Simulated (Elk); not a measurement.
BaF2 (Fm-3m): refractive index against wavelength

The refractive index of BaF2 (Fm-3m) below the direct gap (6.96 eV on the mesh) is read from one computed spectrum, n = √(Re ε).

Symmetry: Fm-3m, No. 225, cubic system. The conventional cell has a = 6.200 Å, b = 6.200 Å, c = 6.200 Å, α = 90.00°, β = 90.00°, γ = 90.00°. Ba on site a has 8 F at 2.68 Å as nearest neighbours. F on site c has 4 Ba at 2.68 Å as nearest neighbours.

Method: Elk 11.2.3 (patched build), PBE, independent particles, k-mesh 8×8×8, Lorentzian half width 0.15 eV.

Launch of the response step: `OMP_NUM_THREADS=4 elk`. The run took 24 s, its band step included, on 4 threads of Arm Neoverse N1, on a shared host.

```
wavelength (nm)  photon energy E (eV)       n
            532                 2.331  1.5891
            450                 2.755  1.5964
            405                 3.061       ?
            365                 3.397  1.6105
            308                 4.025  1.6286
            266                 4.661  1.6525
            248                 4.999  1.6683
```

In the single-oscillator model n² − 1 = E₀E_d/(E₀² − E²), so 1/(n² − 1) = E₀/E_d − E²/(E₀E_d) is linear in E².

Working, on the rows shown:

| x = E² (eV²) | y = 1/(n² − 1) |
| --- | --- |
| 5.43137 | 0.655635 |
| 7.59115 | 0.645789 |
| 11.5384 | 0.627467 |
| 16.2043 | 0.605203 |
| 21.7255 | 0.577782 |
| 24.9936 | 0.560782 |

Means: x̄ = 14.581, ȳ = 0.61211. Σ(x − x̄)(y − ȳ) = -1.471, Σ(x − x̄)² = 303.9. Slope = -1.471 / 303.9 = -0.004841; intercept = ȳ − slope · x̄ = 0.68269. Turned back into n, the line misses the rows shown by at most 0.00088.

Problem. Predict the last column of the withheld row from the fit.

Solution. At x = 9.3718 the line gives y = 0.63733, that is 1.6028. The run gave 1.6026, so the interpolation is off by 0.00023, 0.3 % of the range in the table.

Refitted with all rows, the slope is -0.004845 and the intercept 0.68279. These give E₀ = √(intercept/−slope) = 11.87 eV and E_d = E₀/intercept = 17.4 eV; E₀ is 1.7 times the direct gap. The electronic limit at long wavelengths, without lattice vibrations, is n = √(1 + 1/intercept) = 1.570. Excitons are left out and so are local fields; PBE gaps are as a rule too small. The values come from a sum over the points of one k-mesh and carry its error, which grows as the direct gap shrinks. Spin-orbit coupling is left out.

[Logs are printed without paths, hosts, clocks, repeated set-up lines and the standing remarks that a program may print on its own settings, such as how far it seeks lower states.]
